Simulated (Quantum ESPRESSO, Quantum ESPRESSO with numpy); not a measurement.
# AlAs under uniaxial strain along [110], part 2 of 2

How do the gap, the valleys and the masses of AlAs change under stress along [110]? The cell was relaxed beforehand at this level; its volume lies 3.6 % over that of the starting entry.

Quantum ESPRESSO 7.5; DFT PBE, scalar-relativistic, plane waves, PseudoDojo norm-conserving pseudopotentials, table sr-pbe-0.4.1-standard.

So far, gap (eV): step 4 (band edges, strain +0 %) 1.49; step 6 (strain -0.005) 1.45; step 8 (strain 0.005) 1.47; step 10 (strain -0.01) 1.41; step 12 (strain 0.01) 1.44.

### 14. Band edges, strain -1.5 %

File bands.in:

```
&control
  verbosity = 'high'
   calculation = 'bands'
   prefix = 'x'
   outdir = './tmp'
   pseudo_dir = './pseudo'
/
&system
  nbnd = 17
   ibrav = 0
   nat = 2
   ntyp = 2
   ecutwfc = 84.0
   occupations = 'smearing'
   smearing = 'gaussian'
   degauss = 0.001
/
&electrons
  diago_full_acc = .true.
  diago_thr_init = 1.0d-9
   conv_thr = 1.0d-10
   mixing_beta = 0.7
   electron_maxstep = 100
/
ATOMIC_SPECIES
 Al     26.9815  Al.upf
 As     74.9216  As.upf
CELL_PARAMETERS angstrom
    -0.021962413    2.842740331    2.883785076
     2.842740331   -0.021962413    2.883785076
     2.820777918    2.820777918    0.000000000
ATOMIC_POSITIONS crystal
 Al     0.001092869   0.001092869  -0.001092869
 As     0.748907131   0.748907131   0.751092869
K_POINTS crystal
 212
   0.000000000  0.500000000  0.500000000 1
  -0.000139817  0.518097447  0.517957630 1
   0.018097447  0.499860183  0.517957630 1
   0.018358746  0.518358746  0.500000000 1
   0.012697962  0.512697962  0.525395924 1
  -0.012895693  0.512895693  0.500000000 1
   0.012882728  0.525778421  0.512697962 1
  -0.013080459  0.499815234  0.512697962 1
      [... 204 more points cut here ...]
```

On the command line:

```console
> OMP_NUM_THREADS=1 mpirun -n 4 pw.x -nk 4 -in bands.in > bands.out
```

The job ended after 39 s (4 MPI ranks of Arm Neoverse V2, shared host; peak memory 0.1 GiB).

Principal masses from central differences at 0.008 and 0.03 1/Å; none where several bands meet, where no mass tensor could be fitted or where the gap at the point is too small for a parabola; 0.04 and 0.08 1/Å away from Γ, extrapolated to zero step, since the plane-wave count jumps with k. Band extrema:

| band | point | k1 | k2 | k3 | valleys in the zone | degeneracy | E - E_VBM (eV) | direct gap there (eV) | m1 (m_e) | m2 (m_e) | m3 (m_e) | DOS mass of one valley (m_e) | conductivity mass (m_e) | non-parabolicity (1/eV) |
| --- | --- | --- | --- | --- | --- | --- | --- | --- | --- | --- | --- | --- | --- | --- |
| conduction | (0,0.5,0.5) | 0 | 0.5 | 0.5 | 2 | 1 | 1.37 | 3.602 | 0.243 | 0.246 | 0.892 | 0.376 | 0.322 | - |
| conduction | (0.5,0.5,0) | 0.5 | 0.5 | 0 | 1 | 1 | 1.425 | 3.473 | 0.199 | 0.294 | 0.866 | 0.37 | 0.313 | - |
| conduction | Γ | 0 | 0 | 0 | 1 | 1 | 1.733 | 1.733 | 0.0996 | 0.106 | 0.11 | 0.105 | 0.105 | 0.68 |
| valence | Γ | 0 | 0 | 0 | 1 | 1 | 0 | 1.733 | 0.0905 | 0.504 | 5.36 | 0.625 | 0.227 | 5.6 |

The gap is 1.370 eV, -125 meV against the first member of the series.

### 15. Cell, strain +1.5 %

The cell differs from the one that the last finished run ended in (c 3.989 → 4.111 Å, α 60.5 → 59.5°, β 60.5 → 59.5°; other edges change by under 0.2 %).

File relax.in:

```
&control
   calculation = 'relax'
   prefix = 'x'
   outdir = './tmp'
   pseudo_dir = './pseudo'
   tprnfor = .true.
   tstress = .true.
   forc_conv_thr = 1.5d-04
   etot_conv_thr = 1.0d-06
   nstep = 40
/
&system
   ibrav = 0
   nat = 2
   ntyp = 2
   ecutwfc = 84.0
   occupations = 'smearing'
   smearing = 'gaussian'
   degauss = 0.001
/
&electrons
   conv_thr = 1.0d-10
   mixing_beta = 0.7
   electron_maxstep = 100
/
&ions
/
ATOMIC_SPECIES
 Al     26.9815  Al.upf
 As     74.9216  As.upf
CELL_PARAMETERS angstrom
     0.021729113    2.884960823    2.844239861
     2.884960823    0.021729113    2.844239861
     2.906689936    2.906689936    0.000000000
ATOMIC_POSITIONS crystal
 Al     0.000000000   0.000000000   0.000000000
 As     0.750000000   0.750000000   0.750000000
K_POINTS automatic
 6 6 6 0 0 0
```

On the command line:

```console
> OMP_NUM_THREADS=1 mpirun -n 4 pw.x -nk 4 -in relax.in > relax.out
```

Run time: 30 s. Hardware: 4 MPI ranks; peak memory 0.1 GiB.

With a free strain of -0.02 % and -0.68 %, built into this cell, the stress on the free axes is gone.

### 16. Band edges, strain +1.5 %

File bands.in:

```
&control
  verbosity = 'high'
   calculation = 'bands'
   prefix = 'x'
   outdir = './tmp'
   pseudo_dir = './pseudo'
/
&system
  nbnd = 17
   ibrav = 0
   nat = 2
   ntyp = 2
   ecutwfc = 84.0
   occupations = 'smearing'
   smearing = 'gaussian'
   degauss = 0.001
/
&electrons
  diago_full_acc = .true.
  diago_thr_init = 1.0d-9
   conv_thr = 1.0d-10
   mixing_beta = 0.7
   electron_maxstep = 100
/
ATOMIC_SPECIES
 Al     26.9815  Al.upf
 As     74.9216  As.upf
CELL_PARAMETERS angstrom
     0.021729113    2.884960823    2.844239861
     2.884960823    0.021729113    2.844239861
     2.906689936    2.906689936    0.000000000
ATOMIC_POSITIONS crystal
 Al    -0.001057288  -0.001057288   0.001057288
 As     0.751057288   0.751057288   0.748942712
K_POINTS crystal
 212
   0.000000000  0.500000000  0.500000000 1
   0.000138332  0.518366231  0.518504563 1
   0.018366231  0.500138332  0.518504563 1
   0.018106993  0.518106993  0.500000000 1
   0.013084702  0.513084702  0.526169404 1
  -0.012889071  0.512889071  0.500000000 1
   0.012901393  0.525790464  0.513084702 1
  -0.012705762  0.500183309  0.513084702 1
      [... 204 more points cut here ...]
```

On the command line:

```console
> OMP_NUM_THREADS=1 mpirun -n 4 pw.x -nk 4 -in bands.in > bands.out
```

Wall time 39 s (4 MPI ranks); peak memory 0.1 GiB.

Principal masses from central differences at 0.008 and 0.03 1/Å; none where several bands meet, where no mass tensor could be fitted or where the gap at the point is too small for a parabola; 0.04 and 0.08 1/Å away from Γ, extrapolated to zero step, since the plane-wave count jumps with k; none for the valence maximum, since another band lies close below it and the curvature changes within a few kT or between the two step lengths. Band extrema:

| band | point | k1 | k2 | k3 | valleys in the zone | degeneracy | E - E_VBM (eV) | direct gap there (eV) | m1 (m_e) | m2 (m_e) | m3 (m_e) | DOS mass of one valley (m_e) | conductivity mass (m_e) | non-parabolicity (1/eV) |
| --- | --- | --- | --- | --- | --- | --- | --- | --- | --- | --- | --- | --- | --- | --- |
| conduction | (0,0.5,0.5) | 0 | 0.5 | 0.5 | 2 | 1 | 1.486 | 3.576 | 0.24 | 0.243 | 0.896 | 0.374 | 0.319 | - |
| conduction | (0.5,0.5,0) | 0.5 | 0.5 | 0 | 1 | 1 | 1.407 | 3.506 | 0.206 | 0.317 | 0.918 | 0.391 | 0.33 | - |
| conduction | Γ | 0 | 0 | 0 | 1 | 1 | 1.659 | 1.659 | 0.0959 | 0.0991 | 0.105 | 0.0999 | 0.0999 | 0.7 |
| valence | Γ | 0 | 0 | 0 | 1 | 1 | 0 | 1.659 | - | - | - | - | - | - |

The gap is 1.407 eV, -88 meV against the first member of the series.

### 17. Cell, strain -2 %

The cell differs from the one that the last finished run ended in (c 4.111 → 3.969 Å, α 59.5 → 60.7°, β 59.5 → 60.7°; other edges change by under 0.2 %).

Changes to relax.in since step 15:

```diff
@@ -31,5 +31,5 @@
 CELL_PARAMETERS angstrom
-     0.021729113    2.884960823    2.844239861
-     2.884960823    0.021729113    2.844239861
-     2.906689936    2.906689936    0.000000000
+    -0.029296867    2.835756115    2.890116432
+     2.835756115   -0.029296867    2.890116432
+     2.806459248    2.806459248    0.000000000
 ATOMIC_POSITIONS crystal
```

On the command line:

```console
> OMP_NUM_THREADS=1 mpirun -n 4 pw.x -nk 4 -in relax.in > relax.out
```

Wall time 32 s (4 MPI ranks); peak memory 0.1 GiB; 2.1 min of CPU time.

With a free strain of +0.05 % and +0.92 %, built into this cell, the stress on the free axes is gone.

### 18. Band edges, strain -2 %

File bands.in:

```
&control
  verbosity = 'high'
   calculation = 'bands'
   prefix = 'x'
   outdir = './tmp'
   pseudo_dir = './pseudo'
/
&system
  nbnd = 17
   ibrav = 0
   nat = 2
   ntyp = 2
   ecutwfc = 84.0
   occupations = 'smearing'
   smearing = 'gaussian'
   degauss = 0.001
/
&electrons
  diago_full_acc = .true.
  diago_thr_init = 1.0d-9
   conv_thr = 1.0d-10
   mixing_beta = 0.7
   electron_maxstep = 100
/
ATOMIC_SPECIES
 Al     26.9815  Al.upf
 As     74.9216  As.upf
CELL_PARAMETERS angstrom
    -0.029296867    2.835756115    2.890116432
     2.835756115   -0.029296867    2.890116432
     2.806459248    2.806459248    0.000000000
ATOMIC_POSITIONS crystal
 Al     0.001463131   0.001463131  -0.001463131
 As     0.748536869   0.748536869   0.751463131
K_POINTS crystal
 212
   0.000000000  0.500000000  0.500000000 1
  -0.000186510  0.518052984  0.517866474 1
   0.018052984  0.499813490  0.517866474 1
   0.018399053  0.518399053  0.500000000 1
   0.012633505  0.512633505  0.525267011 1
  -0.012897270  0.512897270  0.500000000 1
   0.012878213  0.525775482  0.512633505 1
  -0.013141977  0.499755293  0.512633505 1
      [... 204 more points cut here ...]
```

On the command line:

```console
> OMP_NUM_THREADS=1 mpirun -n 4 pw.x -nk 4 -in bands.in > bands.out
```

The job ended after 38 s (4 MPI ranks; peak memory 0.1 GiB).

Principal masses from central differences at 0.008 and 0.03 1/Å; none where several bands meet, where no mass tensor could be fitted or where the gap at the point is too small for a parabola; 0.04 and 0.08 1/Å away from Γ, extrapolated to zero step, since the plane-wave count jumps with k. Band extrema:

| band | point | k1 | k2 | k3 | valleys in the zone | degeneracy | E - E_VBM (eV) | direct gap there (eV) | m1 (m_e) | m2 (m_e) | m3 (m_e) | DOS mass of one valley (m_e) | conductivity mass (m_e) | non-parabolicity (1/eV) |
| --- | --- | --- | --- | --- | --- | --- | --- | --- | --- | --- | --- | --- | --- | --- |
| conduction | (0,0.5,0.5) | 0 | 0.5 | 0.5 | 2 | 1 | 1.325 | 3.605 | 0.243 | 0.247 | 0.891 | 0.376 | 0.323 | - |
| conduction | (0.5,0.5,0) | 0.5 | 0.5 | 0 | 1 | 1 | 1.394 | 3.426 | 0.189 | 0.314 | 0.857 | 0.37 | 0.311 | - |
| conduction | Γ | 0 | 0 | 0 | 1 | 1 | 1.715 | 1.715 | 0.0986 | 0.106 | 0.113 | 0.106 | 0.106 | 0.68 |
| valence | Γ | 0 | 0 | 0 | 1 | 1 | 0 | 1.715 | 0.0906 | 0.505 | 5.46 | 0.63 | 0.227 | 4.1 |

The gap is 1.325 eV, -169 meV against the first member of the series.

### 19. Cell, strain +2 %

The cell differs from the one that the last finished run ended in (c 3.969 → 4.131 Å, α 60.7 → 59.4°, β 60.7 → 59.4°; other edges change by under 0.2 %).

Changes to relax.in since step 17:

```diff
@@ -31,5 +31,5 @@
 CELL_PARAMETERS angstrom
-    -0.029296867    2.835756115    2.890116432
-     2.835756115   -0.029296867    2.890116432
-     2.806459248    2.806459248    0.000000000
+     0.028985628    2.892022978    2.837440872
+     2.892022978    0.028985628    2.837440872
+     2.921008606    2.921008606    0.000000000
 ATOMIC_POSITIONS crystal
```

On the command line:

```console
> OMP_NUM_THREADS=1 mpirun -n 4 pw.x -nk 4 -in relax.in > relax.out
```

Elapsed: 31 s, on 4 MPI ranks; peak memory 0.1 GiB; 2 min of CPU time.

With a free strain of -0.02 % and -0.92 %, built into this cell, the stress on the free axes is gone.

### 20. Band edges, strain +2 %

File bands.in:

```
&control
  verbosity = 'high'
   calculation = 'bands'
   prefix = 'x'
   outdir = './tmp'
   pseudo_dir = './pseudo'
/
&system
  nbnd = 17
   ibrav = 0
   nat = 2
   ntyp = 2
   ecutwfc = 84.0
   occupations = 'smearing'
   smearing = 'gaussian'
   degauss = 0.001
/
&electrons
  diago_full_acc = .true.
  diago_thr_init = 1.0d-9
   conv_thr = 1.0d-10
   mixing_beta = 0.7
   electron_maxstep = 100
/
ATOMIC_SPECIES
 Al     26.9815  Al.upf
 As     74.9216  As.upf
CELL_PARAMETERS angstrom
     0.028985628    2.892022978    2.837440872
     2.892022978    0.028985628    2.837440872
     2.921008606    2.921008606    0.000000000
ATOMIC_POSITIONS crystal
 Al    -0.001405904  -0.001405904   0.001405904
 As     0.751405904   0.751405904   0.748594096
K_POINTS crystal
 212
   0.000000000  0.500000000  0.500000000 1
   0.000184528  0.518411190  0.518595718 1
   0.018411190  0.500184528  0.518595718 1
   0.018063710  0.518063710  0.500000000 1
   0.013149159  0.513149159  0.526298317 1
  -0.012888196  0.512888196  0.500000000 1
   0.012903453  0.525791649  0.513149159 1
  -0.012642490  0.500245706  0.513149159 1
      [... 204 more points cut here ...]
```

On the command line:

```console
> OMP_NUM_THREADS=1 mpirun -n 4 pw.x -nk 4 -in bands.in > bands.out
```

Wall time 39 s (4 MPI ranks); peak memory 0.1 GiB.

Principal masses from central differences at 0.008 and 0.03 1/Å; none where several bands meet, where no mass tensor could be fitted or where the gap at the point is too small for a parabola; 0.04 and 0.08 1/Å away from Γ, extrapolated to zero step, since the plane-wave count jumps with k; none for the valence maximum, since another band lies close below it and the curvature changes within a few kT or between the two step lengths. Band extrema:

| band | point | k1 | k2 | k3 | valleys in the zone | degeneracy | E - E_VBM (eV) | direct gap there (eV) | m1 (m_e) | m2 (m_e) | m3 (m_e) | DOS mass of one valley (m_e) | conductivity mass (m_e) | non-parabolicity (1/eV) |
| --- | --- | --- | --- | --- | --- | --- | --- | --- | --- | --- | --- | --- | --- | --- |
| conduction | (0,0.5,0.5) | 0 | 0.5 | 0.5 | 2 | 1 | 1.484 | 3.571 | 0.239 | 0.243 | 0.896 | 0.373 | 0.318 | - |
| conduction | (0.5,0.5,0) | 0.5 | 0.5 | 0 | 1 | 1 | 1.373 | 3.472 | 0.197 | 0.35 | 0.923 | 0.399 | 0.333 | - |
| conduction | Γ | 0 | 0 | 0 | 1 | 1 | 1.621 | 1.621 | 0.094 | 0.0979 | 0.106 | 0.0991 | 0.0989 | 0.71 |
| valence | Γ | 0 | 0 | 0 | 1 | 1 | 0 | 1.621 | - | - | - | - | - | - |

The gap is 1.373 eV, -122 meV against the first member of the series.

### 21. The series

This step: DFT PBE, scalar-relativistic, plane waves, PseudoDojo norm-conserving pseudopotentials, table sr-pbe-0.4.1-standard (Quantum ESPRESSO with numpy post-processing).

Strain along 110 imposed, the two axes across it free; first free axis [1-10], second 001. Series, by row:

| imposed strain | strain of the first free axis | strain of the second free axis | pressure (GPa) | volume (Å³/atom) | gap (eV) | VBM | CBM | electron conductivity mass (m_e) | hole conductivity mass (m_e) | next valence level below the top (eV) | next conduction valley above the bottom (eV) |
| --- | --- | --- | --- | --- | --- | --- | --- | --- | --- | --- | --- |
| -0.02 | 4.60e-4 | 0.00921 | 0.75 | 23.24 | 1.325 | Γ | (0,0.5,0.5) | 0.323 | 0.227 | - | 0.0681 |
| -0.015 | 3.40e-4 | 0.007 | 0.56 | 23.3 | 1.37 | Γ | (0,0.5,0.5) | 0.322 | 0.227 | - | 0.0553 |
| -0.01 | 2.30e-4 | 0.00476 | 0.37 | 23.37 | 1.413 | Γ | (0,0.5,0.5) | 0.322 | 0.227 | 0.0838 | 0.0399 |
| -0.005 | 2.30e-4 | 0.00248 | 0.18 | 23.43 | 1.454 | Γ | (0,0.5,0.5) | 0.321 | - | 0.0419 | 0.0215 |
| 0 | 1.00e-4 | 1.30e-4 | 0.01 | 23.49 | 1.495 | Γ | (0,-0.5,0.5) | 0.321 | 0.791 | - | 0.2743 |
| 0.005 | -5.00e-5 | -0.00212 | -0.16 | 23.55 | 1.469 | Γ | (0.5,0.5,0) | 0.324 | - | 0.0024 | 0.023 |
| 0.01 | -1.00e-4 | -0.00446 | -0.33 | 23.61 | 1.439 | Γ | (0.5,0.5,0) | 0.327 | - | 0.0057 | 0.0499 |
| 0.015 | -1.80e-4 | -0.00681 | -0.5 | 23.67 | 1.407 | Γ | (0.5,0.5,0) | 0.33 | - | 0.0087 | 0.0793 |
| 0.02 | -2.40e-4 | -0.00918 | -0.66 | 23.73 | 1.373 | Γ | (0.5,0.5,0) | 0.333 | - | 0.0117 | 0.1116 |

### 22. Outcome

* strain -2 %: gap 1.325 eV, electron conductivity mass 0.323 mₑ
* strain -1.5 %: gap 1.370 eV, electron conductivity mass 0.322 mₑ
* strain -1 %: gap 1.413 eV, electron conductivity mass 0.322 mₑ
* strain -0.5 %: gap 1.454 eV, electron conductivity mass 0.321 mₑ
* strain +0 %: gap 1.495 eV, electron conductivity mass 0.321 mₑ
* strain +0.5 %: gap 1.469 eV, electron conductivity mass 0.324 mₑ
* strain +1 %: gap 1.439 eV, electron conductivity mass 0.327 mₑ
* strain +1.5 %: gap 1.407 eV, electron conductivity mass 0.33 mₑ
* strain +2 %: gap 1.373 eV, electron conductivity mass 0.333 mₑ

In words: Under compression the gap changes by -85 meV for each per cent of compression (line through 5 points, worst residual 1 meV). Under tension the gap changes by -61 meV for each per cent of tension (line through 5 points, worst residual 3 meV). At small strain [1-10] responds with -0.02 times the imposed strain, and [001] with -0.46 times. The strain splits the valence top: the next level lies 84 meV below it at -1 % and 6 meV below it at +1 %. Without spin–orbit coupling, spacings that are not well above its splitting, and the hole masses, are not those of the real crystal. The structure type is kept, and no dislocations or phase changes relieve the strain. The electron mass in the table averages three directions; which valleys are lowest decides the masses in and across the plane. Masses in the series are curvatures where the edge is a single band and thermal averages where it is degenerate or crowded, so they are not all alike in kind. Semilocal functionals usually give gaps that are too small, and light masses that are too light along with them. Spin–orbit coupling is left out, which can shift and split bands of the heavier elements.

[Launcher and loader lines and one remark on files are left out of these logs.]

[Logs are printed without paths, hosts, clocks, repeated set-up lines and the standing remarks that a program may print on its own settings, such as how far it seeks lower states.]

[Hosts, paths, dates, database ids (printed as entryN), source tags and the programs' standing remarks are cut or masked in the printed files.]
